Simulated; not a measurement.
**S_i (4-fold void) in MgS (F-43m), charge −2**

One charge state (−2) of a self-interstitial in MgS (F-43m), run in a cell of 54 host atoms with 1 S put in.

Main program and level: unnamed code; plane-wave PAW DFT, r2SCAN; relaxation and single points of a defect supercell at fixed charge in a uniform background.

### 1. Set-up

The cell holds 55 atoms: 27 Mg and 28 S. Cell: a = 12.014 Å, b = 12.014 Å, c = 12.014 Å, α = 60.0°, β = 60.0°, γ = 60.0°. It derives from MgS (space group F-43m). Nearest the centre at fractional (0.250, 0.250, 0.917): S55 at 0.00 Å, Mg25 at 2.45 Å, Mg7 at 2.45 Å, Mg19 at 2.45 Å, Mg29 at 2.45 Å, S8 at 2.83 Å, S20 at 2.83 Å, S2 at 2.83 Å. The cell carries charge −2.

Coordinates:

```xyz
55
Lattice="0.0000 8.4952 8.4952 8.4952 0.0000 8.4952 8.4952 8.4952 0.0000" Properties=species:S:1:pos:R:3 pbc="T T T"
Mg    0.0000    0.0000    0.0000
S     1.4159    1.4159    1.4159
Mg    2.8317    2.8317    0.0000
S     4.2476    4.2476    1.4159
Mg    5.6634    5.6634    0.0000
S     7.0793    7.0793    1.4159
Mg    2.8317    0.0000    2.8317
S     4.2476    1.4159    4.2476
Mg    5.6634    2.8317    2.8317
S     7.0793    4.2476    4.2476
Mg    8.4952    5.6634    2.8317
S     9.9110    7.0793    4.2476
Mg    5.6634    0.0000    5.6634
S     7.0793    1.4159    7.0793
Mg    8.4952    2.8317    5.6634
S     9.9110    4.2476    7.0793
Mg   11.3269    5.6634    5.6634
S    12.7427    7.0793    7.0793
Mg    0.0000    2.8317    2.8317
S     1.4159    4.2476    4.2476
Mg    2.8317    5.6634    2.8317
S     4.2476    7.0793    4.2476
Mg    5.6634    8.4952    2.8317
S     7.0793    9.9110    4.2476
Mg    2.8317    2.8317    5.6634
S     4.2476    4.2476    7.0793
Mg    5.6634    5.6634    5.6634
S     7.0793    7.0793    7.0793
Mg    8.4952    8.4952    5.6634
S     9.9110    9.9110    7.0793
Mg    5.6634    2.8317    8.4952
S     7.0793    4.2476    9.9110
Mg    8.4952    5.6634    8.4952
S     9.9110    7.0793    9.9110
Mg   11.3269    8.4952    8.4952
S    12.7427    9.9110    9.9110
Mg    0.0000    5.6634    5.6634
S     1.4159    7.0793    7.0793
Mg    2.8317    8.4952    5.6634
S     4.2476    9.9110    7.0793
Mg    5.6634   11.3269    5.6634
S     7.0793   12.7427    7.0793
Mg    2.8317    5.6634    8.4952
S     4.2476    7.0793    9.9110
Mg    5.6634    8.4952    8.4952
S     7.0793    9.9110    9.9110
Mg    8.4952   11.3269    8.4952
S     9.9110   12.7427    9.9110
Mg    5.6634    5.6634   11.3269
S     7.0793    7.0793   12.7427
Mg    8.4952    8.4952   11.3269
S     9.9110    9.9110   12.7427
Mg   11.3269   11.3269   11.3269
S    12.7427   12.7427   12.7427
S     9.9110    9.9110    4.2476
```

Known beforehand: the electronic dielectric constant, 4.14, and the static one, 6.73, computed on the host (DFPT, PBEsol, on the r2SCAN cell), and a cell off the functional's own equilibrium shifts the ionic part.

The cell's shortest repeat is 12.0 Å.

### 2. Relaxing the atoms, r2SCAN

Each atom starts 0.05 Å or so off its site in a random direction: a symmetric start keeps its symmetry, and would miss off-centre moves and Jahn–Teller distortions. Forces are taken at one point at (¼, ¼, ¼). The cell holds 2 electrons more than the neutral one, with a uniform background that keeps it neutral on the whole.

Contents of qm2.relax/input.yaml:

```yaml
crystal:
  lattice:
    - [0.0, 2.83172021, 2.83172021]
    - [2.83172021, 0.0, 2.83172021]
    - [2.83172021, 2.83172021, 0.0]
  atoms:
    - { symbol: Mg, position: [0.0, 0.0, 0.0] }
    - { symbol: S, position: [0.25, 0.25, 0.25] }
  supercell: [3, 3, 3]
  defects: [{ interstitial: { symbol: S, position: [0.25, 0.25, 0.916667] } }]
total_charge: -2
basis:
  ecutwfc: 500
  xc_grid: 2
hamiltonian:
  xc: r2scan
  pseudopotentials: { kind: paw, paw: { folder: soft_1 } }
kpoints:
  mp_grid: { grid: [1, 1, 1], shift: [0.25, 0.25, 0.25] }
scf:
  occupations: { method: fixed }
  max_iter: 80
output:
  forces: true
  charged_corrections: { epsilon: 4.14, static_epsilon: 6.73 }
relax:
  f_tol: 0.02
  max_steps: 80
  random_displacement: { amplitude: 0.05, seed: 6140 }
checkpoint:
  write: "../qm2.relax.run"
  compress: false
  write_wavefunctions: true
  write_every: 100000
```

Command:

```
$ dft run input.yaml --threads 4 --pin off --max-ram 15073MiB --backend cpu --events-out ev --progress --plain --runs-dir out
```

Numbers of over 12 decimals in the logs are rounded to 6 here.

Log:

```text
[... repeated set-up lines and file paths are left out, and long positions are rounded to six places ...]
Engine: dft, aarch64-unknown-linux-gnu
Pseudopotentials: kind: paw
Pseudopotential: Mg, paw, valence charge 10, recommended cutoff 500 eV (meta_gga), soft_1/Mg.paw
Pseudopotential: S, paw, valence charge 6, recommended cutoff 500 eV (meta_gga), soft_1/S.paw
Functional definition: r2SCAN
  parameter k0 = 0.174
  parameter k1 = 0.065
  parameter a1 = 4.9479
  exchange = r2scan_x(k0 = k0, k1 = k1, a1 = a1)
  correlation = r2scan_c
Crystal: 55 atoms, lattice volume = 1226.153 Å³
Basis set: ecut = 500 eV, 30923 PW (Γ), exchange–correlation on 180×180×180 points (8 copies of the dense FFT grid, shifted against one another)
Bands: 275, of which v1, the nominal top of the filled ones, is band 220 counted from 1 (219 counted from 0)
Symmetry: 1 space group operations
k-points: 1
Non-local potential: Mg, projectors of the file, l = 0: 3, l = 1: 2, l = 2: 1
Non-local potential: S, projectors of the file, l = 0: 2, l = 1: 2, l = 2: 1
PAW form: soft (Blöchl's): semilocal exchange-correlation on the pseudo side does not see the compensation charge
PAW frozen core: Mg, regenerated for the run's functional (the file was generated under x = pbe(κ = 0.804, μ = 0.219515), c = pbe(β = 0.066725))
PAW frozen core: S, regenerated for the run's functional (the file was generated under x = pbe(κ = 0.804, μ = 0.219515), c = pbe(β = 0.066725))
PAW one-centre angular grid: Mg, 302 points (default); XC on 224 Gauss nodes
PAW one-centre angular grid: S, 302 points (default); XC on 160 Gauss nodes
Initial density: superposition of atomic densities (chi_scale 0.1, normalization cell, long waves kept (reshape's long-wave potential 0.17 eV rms))
Initial wavefunctions: pseudopotential atomic-orbital guess
Functional: x = r2scan, c = r2scan; τ floored in thin density (d = 2e-4 eV/Å³)
SCF iter   1: F=—  HF=-77444.744431 eV  |F-HF|=—  |Δ(HF+E_count)|=         —  Δρ=3.57e-2  dr2=1.66e1  dr2_τ=5.06e-1  ethr=3.10e-3  ⟨swp⟩=5.0  Hψ=800  notcnv=0  defer=51
preconditioner: auto → Resta (q_TF=auto, 2.300 Å⁻¹)  ε∞=3.2  [insulator: Δε(μ)=1.920 eV  Ē_g=10.743 eV  n_scr=258 (ndim 8)  ℏωp=15.9 eV  f_vac=0.000  ε∞_Penn≈3.2]
SCF iter   2: F=—  HF=-77445.697297 eV  |F-HF|=—  |Δ(HF+E_count)|=   9.53e-1  Δρ=1.92e-2  dr2=4.83e0  dr2_τ=9.12e-2  ethr=3.10e-3  ⟨swp⟩=2.0  Hψ=383  notcnv=0  defer=51
SCF iter   3: F=—  HF=-77447.278268 eV  |F-HF|=—  |Δ(HF+E_count)|=    1.58e0  Δρ=3.77e-3  dr2=2.19e-1  dr2_τ=7.04e-3  ethr=1.10e-3  ⟨swp⟩=3.0  Hψ=315  notcnv=0  defer=51
SCF iter   4: F=—  HF=-77447.358294 eV  |F-HF|=—  |Δ(HF+E_count)|=   8.00e-2  Δρ=8.51e-4  dr2=1.10e-2  dr2_τ=4.07e-4  ethr=4.99e-5  ⟨swp⟩=3.0  Hψ=410  notcnv=0  defer=53
SCF iter   5: F=—  HF=-77447.361632 eV  |F-HF|=—  |Δ(HF+E_count)|=   3.34e-3  Δρ=3.15e-4  dr2=2.15e-3  dr2_τ=7.10e-5  ethr=2.51e-6  ⟨swp⟩=3.0  Hψ=431  notcnv=0  defer=53
SCF iter   6: F=—  HF=-77447.362079 eV  |F-HF|=—  |Δ(HF+E_count)|=   4.47e-4  Δρ=8.49e-5  dr2=1.23e-4  dr2_τ=6.97e-6  ethr=4.90e-7  ⟨swp⟩=3.0  Hψ=433  notcnv=0  defer=53
SCF iter   7: F=—  HF=-77447.362101 eV  |F-HF|=—  |Δ(HF+E_count)|=   2.22e-5  Δρ=2.66e-5  dr2=1.60e-5  dr2_τ=8.32e-7  ethr=2.80e-8  ⟨swp⟩=3.0  Hψ=431  notcnv=0  defer=53
SCF iter   8: F=-77447.362103 eV  HF=-77447.362103 eV  |F-HF|=3.18e-7  |Δ(HF+E_count)|=   1.75e-6  Δρ=6.06e-6  dr2=5.12e-7  dr2_τ=1.77e-8  ethr=2.27e-9  ⟨swp⟩=5.0  Hψ=799  notcnv=0
SCF 1 converged in 8 iterations: F = -77447.362103 eV  dr2 = 5.12e-7
  greatest PAW one-centre occupation: 1.000 electrons in one spin orbital (limit 2), on the Mg atom at site 12 (counted from 0), in its partial waves of l = 0
relax step   1: F+E_penalty+E_count = -77447.36210317 eV  Δ(F+E_penalty+E_count) = +0.000e0 eV  max|allowed force component| = 3.031e0 eV/Å  Δτ_max = 0.0000 Å  (8 SCF iters, dr2 threshold 1.00e-5 eV, accepted)
[... the SCF cycles and remarks between the steps are left out from here to the last step ...]
relax step   2: F+E_penalty+E_count = -77449.91281737 eV  Δ(F+E_penalty+E_count) = -2.551e0 eV  max|allowed force component| = 1.123e0 eV/Å  Δτ_max = 0.1949 Å  (6 SCF iters, dr2 threshold 1.00e-4 eV, accepted)
relax step   3: F+E_penalty+E_count = -77450.45256584 eV  Δ(F+E_penalty+E_count) = -5.397e-1 eV  max|allowed force component| = 1.740e-1 eV/Å  Δτ_max = 0.1141 Å  (6 SCF iters, dr2 threshold 7.89e-5 eV, accepted)
relax step   4: F+E_penalty+E_count = -77450.47011122 eV  Δ(F+E_penalty+E_count) = -1.755e-2 eV  max|allowed force component| = 1.963e-2 eV/Å  Δτ_max = 0.0264 Å  (5 SCF iters, dr2 threshold 1.89e-6 eV, accepted)
iter 1 solved again at ethr=1.39e-10 eV; its pass at ethr=3.10e-3 eV (dr2=6.11e-7 eV) is discarded
SCF iter   1: F=—  HF=-77450.470111 eV  |F-HF|=—  |Δ(HF+E_count)|=         —  Δρ=6.66e-6  dr2=6.11e-7  dr2_τ=4.13e-8  ethr=1.39e-10  ⟨swp⟩=1.0  Hψ=673  notcnv=0  defer=51
SCF iter   2: F=—  HF=-77450.470111 eV  |F-HF|=—  |Δ(HF+E_count)|=   3.13e-7  Δρ=4.19e-6  dr2=2.62e-7  dr2_τ=4.51e-9  ethr=1.39e-10  ⟨swp⟩=2.0  Hψ=235  notcnv=0  defer=51
SCF iter   3: F=-77450.470111 eV  HF=-77450.470111 eV  |F-HF|=2.43e-9  |Δ(HF+E_count)|=   2.25e-7  Δρ=5.31e-7  dr2=5.92e-9  dr2_τ=5.44e-10  ethr=2.27e-11  ⟨swp⟩=3.0  Hψ=842  notcnv=0
SCF 5 converged in 3 iterations: F = -77450.470111 eV  dr2 = 5.92e-9
relax step   5: F+E_penalty+E_count = -77450.47011134 eV  Δ(F+E_penalty+E_count) = -1.261e-7 eV  max|allowed force component| = 1.935e-2 eV/Å  Δτ_max = 0.0000 Å  (3 SCF iters, accepted)
NSCF: frozen V_eff on 1 k-points
the band table was solved once a step of the walk had ended and its energy, with any forces and stress, was formed, with the checks that follow a solve (1342 applications of the Hamiltonian). They found nothing against the state; [...]
iter 1 solved again at ethr=1.35e-12 eV; its pass at ethr=3.10e-3 eV (dr2=5.95e-9 eV) is discarded
SCF iter   1: F=—  HF=-77450.470111 eV  |F-HF|=—  |Δ(HF+E_count)|=         —  Δρ=5.32e-7  dr2=5.94e-9  dr2_τ=5.42e-10  ethr=1.35e-12  ⟨swp⟩=3.0  Hψ=1007  notcnv=0
SCF iter   2: F=-77450.470111 eV  HF=-77450.470111 eV  |F-HF|=9.60e-10  |Δ(HF+E_count)|=   2.33e-9  Δρ=3.38e-7  dr2=2.62e-9  dr2_τ=2.10e-11  ethr=1.35e-12  ⟨swp⟩=3.0  Hψ=502  notcnv=0
SCF 6 converged in 2 iterations: F = -77450.470111 eV  dr2 = 2.62e-9
NSCF: frozen V_eff on 1 k-points
the band table was solved once a step of the walk had ended and its energy, with any forces and stress, was formed, with the checks that follow a solve (907 applications of the Hamiltonian). They found nothing against the state; [...]
SCF converged after 2 iterations
Free energy (F): -77450.470111 eV
Harris-Foulkes:  -77450.470111 eV  (|F-HF|=9.60e-10)
Internal energy: -77450.470111 eV  (E = F + TS)
E sigma→0 (E₀):  -77450.470111 eV
Fermi energy:    4.720228 eV
--- Per-component energies (eV) ---
  E_band       = -10397.354738
  E_kinetic    = 4918.130212
  E_local      = -53672.833512  (includes V_loc(G=0)·N_el)
  E_nonlocal   = 6228.714519
  E_hartree    = 18679.438601
  E_xc         = -3081.035220
  E_vxc        = -3540.035918  (∫ρ·V_xc dr)
  E_paw        = -25507.974643  (= ΣΔE_a)
  E_vpaw       = -1873.695086  (= ΣTr[D̂ρ^β])
  E_aug_tail   = -0.000555  (compensation charges beyond the density's cutoff)
  E_vtau       = 183.488451  (kinetic-family band-sum trace: ∫τ·v_τ [+ j·A + Jᵃ·Aᵃ] dr)
  E_ewald      = -25011.128427
  E_core_change = -3.781086  (= ΣΔE_core)
  E_smearing   = -0.000000  (= −TS)
  E_closure    = -0.000000  (closes the sum)
  E_deformation_potential = -21.267505  (in the stress; not in F)
  Σ components = -77450.470111   (vs F -77450.470111, Δ=0.00e0)
--- Forces (eV/Å), atoms counted from 1 ---
  atom   1  Mg     0.00074931    -0.00045308     0.00574962
  atom   2  S      0.00521340     0.00577009    -0.01370094
  [... 4 atoms left out ...]
  atom   7  Mg     0.00304639    -0.00724872    -0.00953524
  atom   8  S      0.01617885    -0.00091356    -0.00137561
  [... 3 atoms left out ...]
  atom  12  S      0.00633318    -0.01490864     0.00594977
  [... 6 atoms left out ...]
  atom  19  Mg    -0.00790298     0.00434126    -0.00739539
  atom  20  S     -0.00240199     0.01885406     0.00054548
  [... 4 atoms left out ...]
  atom  25  Mg     0.00997529     0.01047188     0.00785156
  [... 3 atoms left out ...]
  atom  29  Mg    -0.00560139    -0.00956063     0.00504109
  atom  30  S      0.00180724    -0.00074652     0.01916940
  [... 24 atoms left out ...]
  atom  55  S      0.00083310     0.00091276     0.00007121
  max |Σ_I F_I| component: 9.77e-3 eV/Å
--- Charged-cell corrections in eV (Makov–Payne, q = -2.000 e, ε = 6.730) ---
  F (periodic)     = -77450.470111  (uncorrected; the corrections below are reported, never added to it)
  E_corr1          = +1.154759  (monopole, q²α_M/2εL)
  F Makov-Payne    = -77449.315352  (F + E_corr1; no measured alignment; for a localised charge, not one spread in a band: unchecked)
  no potential alignment in this run, which stands beside a crystal: run the host's input off dft write-host-input, and read the two finished runs by dft place-levels (neither reads a slab, a wire or a sheet, whose cell leaves a vacuum)
--- Band table (eV) ---
  k-point 0: bands = ["-73.8804", "-73.8802", "-73.8800", "-73.8780", [... 267 left out ...] "11.1887", "11.2311", "11.3948", "11.3951"]
--- Relaxed structure (5 steps of the walk, 5 accepted, 0 SCFs on fresh bases) ---
  F+E_penalty+E_count = -77450.47011134 eV   max|allowed force component| = 1.935e-2 eV/Å
  atoms:
    - { symbol: Mg, position: [-0.003427, -0.002696, 0.001820] }
    - { symbol: S, position: [0.065683, 0.066545, 0.101308] }
    [... 4 atoms left out ...]
    - { symbol: Mg, position: [0.011462, 0.329384, -0.003768] }
    - { symbol: S, position: [0.065465, 0.433385, 0.100252] }
    [... 3 atoms left out ...]
    - { symbol: S, position: [0.065817, 0.434277, 0.733443] }
    [... 6 atoms left out ...]
    - { symbol: Mg, position: [0.328453, 0.012265, -0.003685] }
    - { symbol: S, position: [0.432559, 0.066218, 0.100274] }
    [... 4 atoms left out ...]
    - { symbol: Mg, position: [0.327967, 0.328694, -0.004440] }
    [... 3 atoms left out ...]
    - { symbol: Mg, position: [0.328618, 0.329098, 0.679269] }
    - { symbol: S, position: [0.432702, 0.433152, 0.733105] }
    [... 24 atoms left out ...]
    - { symbol: S, position: [0.248761, 0.249581, 0.916581] }
```

Wall time 2.6 min (4 threads of Arm Neoverse V1, shared host); peak memory 2.9 GiB.

Step by step:

```tsv
step	energy less that of the first step (eV)	largest force component (eV/Å)
1	0.0000	3.0310
2	-2.5507	1.1233
3	-3.0905	0.1740
4	-3.1080	0.0196
5	-3.1080	0.0193
```

The atoms that moved most (Å, from the sites as typed, ahead of the random displacement, the mean shift of all atoms taken out):

```tsv
atom	dx	dy	dz	length
S2	0.007	0.005	-0.287	0.287
S12	0.006	-0.287	0.006	0.287
S24	-0.287	0.007	0.006	0.287
S8	0.282	-0.006	-0.005	0.283
S30	-0.007	-0.005	0.281	0.282
S20	-0.005	0.281	-0.005	0.281
Mg25	-0.080	-0.081	-0.080	0.139
Mg19	0.070	-0.070	0.068	0.120
```

The largest force component ends at 0.0193 eV/Å, within the tolerance of 0.02 eV/Å. The energy fell by 3.11 eV, counted from the randomly displaced start.

Neighbours of S55 at the end:

```tsv
atom	distance (Å)
Mg25	2.328
Mg7	2.328
Mg29	2.328
Mg19	2.328
S12	3.110
S2	3.110
S24	3.111
S8	3.122
S20	3.122
S30	3.122
```

(Continued in part 2 of 2.)

[Logs are printed without paths, hosts, clocks, repeated set-up lines and the standing remarks that a program may print on its own settings, such as how far it seeks lower states.]

[Hosts, paths, dates, database ids (printed as entryN), source tags and the programs' standing remarks are cut or masked in the printed files.]

[A defect's name tells the site on which it was built; relaxed atoms can leave that site.]

[For some hosts the program warned that the k-mesh of the response run may be too coarse for force constants and the static dielectric constant; such warnings are not shown here.]
